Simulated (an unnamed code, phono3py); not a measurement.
# SrCl2 (Fm-3m): thermal conductivity with phono3py

Wanted: the sensitivity of κ of SrCl2 to the choices of the transport step.

Experimental results on record:
- thermal conductivity 2.3 W/m/K near room temperature (given in “Predicting the lattice thermal conductivity of solids by solving the Boltzmann transport equation: AFLOW - AAPL an automated, accurate and efficient framework”, 2017, arXiv:1611.05481)

Main program and level: phono3py 4.10.0; DFT RPBE, scalar-relativistic, plane waves, PAW; phono3py on the unnamed code's force constants.

## 1. The structure

Symmetry: Fm-3m, No. 225, cubic system. The conventional cell has a = 7.181 Å, b = 7.181 Å, c = 7.181 Å, α = 90.00°, β = 90.00°, γ = 90.00°. Nearest to Sr lie 8 Cl at 3.11 Å. Nearest to Cl lie 4 Sr at 3.11 Å. Farther neighbours, and contacts between anions beyond the nearest, are not listed.

## 2. Relaxation-time solution

The base run: each mode relaxes on its own with natural isotopes, and rates are split into normal and umklapp parts.

Input file phono3py.yaml:

```yaml
phono3py:
  version: "4.10.0"
  frequency_unit_conversion_factor: 15.633302
  symmetry_tolerance: 1.00000e-05

physical_unit:
  atomic_mass: "AMU"
  length: "angstrom"

space_group:
  type: "Fm-3m"
  number: 225
  Hall_symbol: "-F 4 2 3"

primitive_matrix:
- [  1.000000000000000,  0.000000000000000,  0.000000000000000 ]
- [  0.000000000000000,  1.000000000000000,  0.000000000000000 ]
- [  0.000000000000000,  0.000000000000000,  1.000000000000000 ]

supercell_matrix:
- [   2,   0,   0 ]
- [   0,   2,   0 ]
- [   0,   0,   2 ]

# [primitive_cell block left out]
unit_cell:
  lattice:
  - [     0.000000000000000,     3.590749245100000,     3.590749245100000 ] # a
  - [     3.590749245100000,     0.000000000000000,     3.590749245100000 ] # b
  - [     3.590749245100000,     3.590749245100000,     0.000000000000000 ] # c
  points:
  - symbol: Sr # 1
    coordinates: [  0.000000000000000,  0.000000000000000,  0.000000000000000 ]
    mass: 87.620000
    reduced_to: 1
  - symbol: Cl # 2
    coordinates: [  0.250000000000000,  0.250000000000000,  0.250000000000000 ]
    mass: 35.450000
    reduced_to: 2
  - symbol: Cl # 3
    coordinates: [  0.750000000000000,  0.750000000000000,  0.750000000000000 ]
    mass: 35.450000
    reduced_to: 3

# [supercell block left out]
phonon_supercell_matrix:
- [   4,   0,   0 ]
- [   0,   4,   0 ]
- [   0,   0,   4 ]

# [phonon_primitive_cell block left out]
# [phonon_supercell block left out]
nac:
  born_effective_charge:
  - # 1 (Sr)
    - [  2.511765244403419,  0.000000000000000,  0.000000000000000 ]
    - [  0.000000000000000,  2.511765244403419,  0.000000000000000 ]
    - [  0.000000000000000,  0.000000000000000,  2.511765244403419 ]
  - # 2 (Cl)
    - [ -1.255882622201709,  0.000000000000000,  0.000000000000000 ]
    - [  0.000000000000000, -1.255882622201710,  0.000000000000000 ]
    - [  0.000000000000000,  0.000000000000000, -1.255882622201710 ]
  - # 3 (Cl)
    - [ -1.255882622201709,  0.000000000000000,  0.000000000000000 ]
    - [  0.000000000000000, -1.255882622201710,  0.000000000000000 ]
    - [  0.000000000000000,  0.000000000000000, -1.255882622201710 ]
  dielectric_constant:
    - [  2.743242495933130,  0.000000000000000,  0.000000000000000 ]
    - [  0.000000000000000,  2.743242495933130,  0.000000000000000 ]
    - [  0.000000000000000,  0.000000000000000,  2.743242495933130 ]
  unit_conversion_factor: 14.399645
```

Command:

```sh
> phono3py phono3py.yaml --mesh 15 15 15 --br --isotope --nu --ts 50 100 150 200 300 400 500 600 800
```

Output:

```text
Rust backend (phonors) using rayon (4 threads).
Running in phono3py.load mode.
Spglib version 2.8.0
----------------------------- General settings -----------------------------
Run mode: conductivity-RTA
HDF5 data compression filter: gzip
Crystal structure was read from "phono3py.yaml".
Supercell (dim): [2 2 2]
Phonon supercell (dim-fc2): [4 4 4]
Primitive matrix:
  [1. 0. 0.]
  [0. 1. 0.]
  [0. 0. 1.]
Spacegroup: Fm-3m (225)
Use -v option to watch primitive cell, unit cell, and supercell structures.
NAC parameters were read from "phono3py.yaml".
fc3 was read from "fc3.hdf5".
fc2 was read from "fc2.hdf5".
----------------------------- Force constants ------------------------------
Max drift of fc3: -0.00000000 (xzx) -0.00000000 (xzx) -0.00000000 (xxz)
Max drift of fc2: -0.00000000 (zz) -0.00000000 (zz)
--------------------------- Calculation settings ---------------------------
Non-analytical term correction (NAC): True
NAC unit conversion factor:  14.39964
BZ integration: Tetrahedron-method
Temperature:  50.0  100.0  150.0  200.0  300.0 ... 800.0
Cutoff frequency: 0.01
Mesh sampling: [ 15 15 15 ]
Generating grid system ... [ 15 15 15 ]
fc3-r2q-transformation over three atoms: True
--------------------------- Phonon calculations ----------------------------
Use NAC by Gonze et al. (no real space sum in current implementation)
  PRB 50, 13035(R) (1994), PRB 55, 10355 (1997)
  G-cutoff distance: 0.92, Number of G-points: 307, Lambda: 0.16
Running harmonic phonon calculations...
-------------------- Lattice thermal conductivity (RTA) --------------------
Running heat capacity calculations...
Running velocity calculations...
Running isotope scattering calculations with tetrahedron method...
======================= Grid point 0 (1/120) =======================
q-point: ( 0.00  0.00  0.00)
Boundary mean free path (millimeter): 1000.000
Mass variance parameters: 6.10e-05 5.83e-04 5.83e-04
Number of triplets: 120
Frequency     group velocity (x, y, z)     |gv|
  -0.000   (   0.000    0.000    0.000)    0.000
  -0.000   (   0.000    0.000    0.000)    0.000
  -0.000   (   0.000    0.000    0.000)    0.000
   3.209   (   0.000    0.000    0.000)    0.000
   3.209   (   0.000    0.000    0.000)    0.000
   3.209   (   0.000    0.000    0.000)    0.000
   4.769   (   0.000    0.000    0.000)    0.000
   4.769   (   0.000    0.000    0.000)    0.000
   4.769   (   0.000    0.000    0.000)    0.000
======================= Grid point 1 (2/120) =======================
q-point: ( 0.07  0.00  0.00)
Boundary mean free path (millimeter): 1000.000
Mass variance parameters: 6.10e-05 5.83e-04 5.83e-04
Number of triplets: 344
Frequency     group velocity (x, y, z)     |gv|
   0.389   ( -13.795   13.795   13.795)   23.894
   0.389   ( -13.795   13.795   13.795)   23.894
   0.583   ( -20.707   20.707   20.707)   35.865
   3.219   (  -0.677    0.677    0.677)    1.172
   3.219   (  -0.677    0.677    0.677)    1.172
   4.754   (   1.119   -1.119   -1.119)    1.938
   4.754   (   1.119   -1.119   -1.119)    1.938
[...]
[117 grid points left out]
======================= Grid point 802 (120/120) =======================
q-point: (-0.27  0.47  0.20)
Boundary mean free path (millimeter): 1000.000
Mass variance parameters: 6.10e-05 5.83e-04 5.83e-04
Number of triplets: 904
Frequency     group velocity (x, y, z)     |gv|
[...]
1.920   ( -12.710   -7.222    0.000)   14.619
   2.027   (   2.004    0.346   -0.000)    2.034
   2.977   (  -0.742   21.497   -0.000)   21.510
   3.166   (   1.474  -19.849    0.000)   19.904
   3.831   (   0.667   26.884   -0.000)   26.893
   4.090   (  -2.201  -25.459    0.000)   25.554
   5.208   (   2.230    2.267   -0.000)    3.180
   5.548   (   1.183   -1.843    0.000)    2.190
=================== End of collection of collisions ===================
----------- Thermal conductivity (W/m-k) with tetrahedron method -----------
#  T(K)        xx         yy         zz         yz         xz         xy
   50.0       6.434      6.434      6.434     -0.000     -0.000      0.000
  100.0       2.909      2.909      2.909     -0.000     -0.000      0.000
  150.0       1.921      1.921      1.921     -0.000     -0.000      0.000
  200.0       1.438      1.438      1.438     -0.000     -0.000      0.000
  300.0       0.958      0.958      0.958     -0.000     -0.000      0.000
  400.0       0.719      0.719      0.719     -0.000     -0.000      0.000
  500.0       0.575      0.575      0.575     -0.000     -0.000      0.000
  600.0       0.479      0.479      0.479     -0.000     -0.000      0.000
  800.0       0.360      0.360      0.360     -0.000     -0.000      0.000

Thermal conductivity related properties were written into
"kappa-m151515.hdf5".
Summary of calculation was written in "phono3py.yaml".
```

Elapsed: 11 s, on 4 threads of Arm Neoverse V1, shared host; peak memory 0.26 GiB.

Read from the output:

```
κ at 300 K                                       : 0.9583 W/m/K
κ xx, yy, zz at 300 K                            : 0.9583, 0.9583, 0.9583 W/m/K
normal share of three-phonon scattering at 300 K : 0.45
```

W/m/K. Kappa, by row:

```
T (K)      xx      yy      zz  yz  xz  xy
   50   6.434   6.434   6.434   0   0   0
  100   2.909   2.909   2.909   0   0   0
  150   1.921   1.921   1.921   0   0   0
  200   1.438   1.438   1.438   0   0   0
  300  0.9583  0.9583  0.9583   0   0   0
  400  0.7189  0.7189  0.7189   0   0   0
  500  0.5752  0.5752  0.5752   0   0   0
  600  0.4795  0.4795  0.4795   0   0   0
  800  0.3597  0.3597  0.3597   0   0   0
```

The lattice thermal conductivity, xx by temperature:

```
temperature (K)  lattice thermal conductivity, xx (W/m/K)
             50                                      6.43
            100                                      2.91
            150                                      1.92
            200                                      1.44
            300                                     0.958
            400                                     0.719
            500                                     0.575
            600                                     0.479
            800                                     0.360
```

Mean scattering rate at 300 K against frequency:

```
frequency (THz)  normal (1/ps)  umklapp (1/ps)
           0.13              -               -
           0.39         0.0861          0.0136
           0.64          0.163           0.055
           0.90          0.271           0.146
           1.16          0.383           0.288
           1.42           0.61           0.705
           1.68          0.565           0.789
           1.93          0.561           0.841
           2.19          0.664           0.961
           2.45          0.655           0.923
           2.71          0.898            1.09
           2.96           1.14            1.25
           3.22           1.16            1.35
           3.48            1.2            1.51
           3.74          0.978            1.47
           3.99           1.06            1.41
           4.25            1.1            1.51
           4.51           1.37            1.77
           4.77            1.5            1.67
           5.03           1.24               2
           5.28           1.57            2.21
           5.54           1.63            2.47
           5.80           1.99            2.14
           6.06            2.3           0.875
```

The base value at 300 K is 0.958 W/(m K).

The lattice thermal conductivity, xx is 0.958 W/m/K at 300 K, going as T^-1.0 above 200 K.

## 3. Two programs, one set of constants

This step: DFT RPBE, scalar-relativistic, plane waves, PAW (unnamed code).

The unnamed code's figure includes its coherence part. Comparison, by row:

```
T (K)  unnamed RTA (W/m/K)  phono3py RTA (W/m/K)  difference (%)
   50               6.773                 6.434           -5.01
  100               3.166                 2.909           -8.12
  150               2.174                 1.921          -11.64
  200                1.69                 1.438          -14.91
  300               1.208                0.9583          -20.67
  400              0.9642                0.7189          -25.44
  500              0.8159                0.5752           -29.5
  600              0.7152                0.4795          -32.96
  800              0.5855                0.3597          -38.57
```

## 4. Without isotopes, third order supercell 2×2×2, supercell 4×4×4

Leaving out the isotope term shows how much the natural mass disorder scatters.

This step: DFT RPBE, scalar-relativistic, plane waves, PAW; phono3py on the unnamed code's force constants (phono3py 4.10.0).

phono3py.yaml is that of step 2.

Command:

```sh
> phono3py phono3py.yaml --mesh 15 15 15 --br --ts 50 100 150 200 300 400 500 600 800
```

Output:

```text
[banner, memory and clock lines left out]
Rust backend (phonors) using rayon (4 threads).
Running in phono3py.load mode.
Spglib version 2.8.0
----------------------------- General settings -----------------------------
Run mode: conductivity-RTA
HDF5 data compression filter: gzip
Crystal structure was read from "phono3py.yaml".
Supercell (dim): [2 2 2]
Phonon supercell (dim-fc2): [4 4 4]
Primitive matrix:
  [1. 0. 0.]
  [0. 1. 0.]
  [0. 0. 1.]
Spacegroup: Fm-3m (225)
Use -v option to watch primitive cell, unit cell, and supercell structures.
NAC parameters were read from "phono3py.yaml".
fc3 was read from "fc3.hdf5".
fc2 was read from "fc2.hdf5".
----------------------------- Force constants ------------------------------
Max drift of fc3: -0.00000000 (xzx) -0.00000000 (xzx) -0.00000000 (xxz)
Max drift of fc2: -0.00000000 (zz) -0.00000000 (zz)
--------------------------- Calculation settings ---------------------------
Non-analytical term correction (NAC): True
NAC unit conversion factor:  14.39964
BZ integration: Tetrahedron-method
Temperature:  50.0  100.0  150.0  200.0  300.0 ... 800.0
Cutoff frequency: 0.01
Mesh sampling: [ 15 15 15 ]
Generating grid system ... [ 15 15 15 ]
fc3-r2q-transformation over three atoms: True
--------------------------- Phonon calculations ----------------------------
  PRB 50, 13035(R) (1994), PRB 55, 10355 (1997)
  G-cutoff distance: 0.92, Number of G-points: 307, Lambda: 0.16
Running harmonic phonon calculations...
-------------------- Lattice thermal conductivity (RTA) --------------------
Running heat capacity calculations...
Running velocity calculations...
======================= Grid point 0 (1/120) =======================
q-point: ( 0.00  0.00  0.00)
Boundary mean free path (millimeter): 1000.000
Number of triplets: 120
Frequency     group velocity (x, y, z)     |gv|
  -0.000   (   0.000    0.000    0.000)    0.000
  -0.000   (   0.000    0.000    0.000)    0.000
  -0.000   (   0.000    0.000    0.000)    0.000
   3.209   (   0.000    0.000    0.000)    0.000
   3.209   (   0.000    0.000    0.000)    0.000
   3.209   (   0.000    0.000    0.000)    0.000
   4.769   (   0.000    0.000    0.000)    0.000
   4.769   (   0.000    0.000    0.000)    0.000
   4.769   (   0.000    0.000    0.000)    0.000
======================= Grid point 1 (2/120) =======================
q-point: ( 0.07  0.00  0.00)
Boundary mean free path (millimeter): 1000.000
Number of triplets: 344
Frequency     group velocity (x, y, z)     |gv|
   0.389   ( -13.795   13.795   13.795)   23.894
   0.389   ( -13.795   13.795   13.795)   23.894
   0.583   ( -20.707   20.707   20.707)   35.865
   3.219   (  -0.677    0.677    0.677)    1.172
   3.219   (  -0.677    0.677    0.677)    1.172
   4.754   (   1.119   -1.119   -1.119)    1.938
   4.754   (   1.119   -1.119   -1.119)    1.938
[...]
[117 grid points left out]
======================= Grid point 802 (120/120) =======================
q-point: (-0.27  0.47  0.20)
Boundary mean free path (millimeter): 1000.000
Number of triplets: 904
Frequency     group velocity (x, y, z)     |gv|
[...]
1.920   ( -12.710   -7.222    0.000)   14.619
   2.027   (   2.004    0.346   -0.000)    2.034
   2.977   (  -0.742   21.497   -0.000)   21.510
   3.166   (   1.474  -19.849    0.000)   19.904
   3.831   (   0.667   26.884   -0.000)   26.893
   4.090   (  -2.201  -25.459    0.000)   25.554
   5.208   (   2.230    2.267   -0.000)    3.180
   5.548   (   1.183   -1.843    0.000)    2.190
=================== End of collection of collisions ===================
----------- Thermal conductivity (W/m-k) with tetrahedron method -----------
#  T(K)        xx         yy         zz         yz         xz         xy
   50.0       6.543      6.543      6.543     -0.000     -0.000      0.000
  100.0       2.935      2.935      2.935     -0.000     -0.000      0.000
  150.0       1.933      1.933      1.933     -0.000     -0.000      0.000
  200.0       1.445      1.445      1.445     -0.000     -0.000      0.000
  300.0       0.962      0.962      0.962     -0.000     -0.000      0.000
  400.0       0.721      0.721      0.721     -0.000     -0.000      0.000
  500.0       0.577      0.577      0.577     -0.000     -0.000      0.000
  600.0       0.481      0.481      0.481     -0.000     -0.000      0.000
  800.0       0.360      0.360      0.360     -0.000     -0.000      0.000

Thermal conductivity related properties were written into
"kappa-m151515.hdf5".
Summary of calculation was written in "phono3py.yaml".
```

Run time: 8.6 s. Hardware: 4 threads; peak memory 0.26 GiB; 29 s of CPU time.

Read from the output:

* κ at 300 K: 0.962 W/m/K
* κ xx, yy, zz at 300 K: 0.962, 0.962, 0.962 W/m/K

W/m/K. Kappa, by row:

```
T (K)      xx      yy      zz  yz  xz  xy
   50   6.543   6.543   6.543   0   0   0
  100   2.935   2.935   2.935   0   0   0
  150   1.933   1.933   1.933   0   0   0
  200   1.445   1.445   1.445   0   0   0
  300   0.962   0.962   0.962   0   0   0
  400  0.7211  0.7211  0.7211   0   0   0
  500  0.5768  0.5768  0.5768   0   0   0
  600  0.4806  0.4806  0.4806   0   0   0
  800  0.3604  0.3604  0.3604   0   0   0
```

κ at 300 K goes from 0.958 in the base run to 0.962 W/(m K).

[end of part 1 of 6]

[Long decimals in the printed logs are rounded to 6 places.]

[Logs are printed without paths, hosts, clocks, repeated set-up lines and the standing remarks that a program may print on its own settings, such as how far it seeks lower states.]

[Hosts, paths, dates, database ids (printed as entryN), source tags and the programs' standing remarks are cut or masked in the printed files.]

[Where the starting crystal was built by hand or by swapping elements, it need not be the compound's stable phase.]

[A step with changed settings may run another functional than the one named; its input shows which.]

[Pressures of single members of a volume series are the stress at the run's cutoff; with an incomplete basis they can lie off −dE/dV of the same runs, and they are not shown converged.]
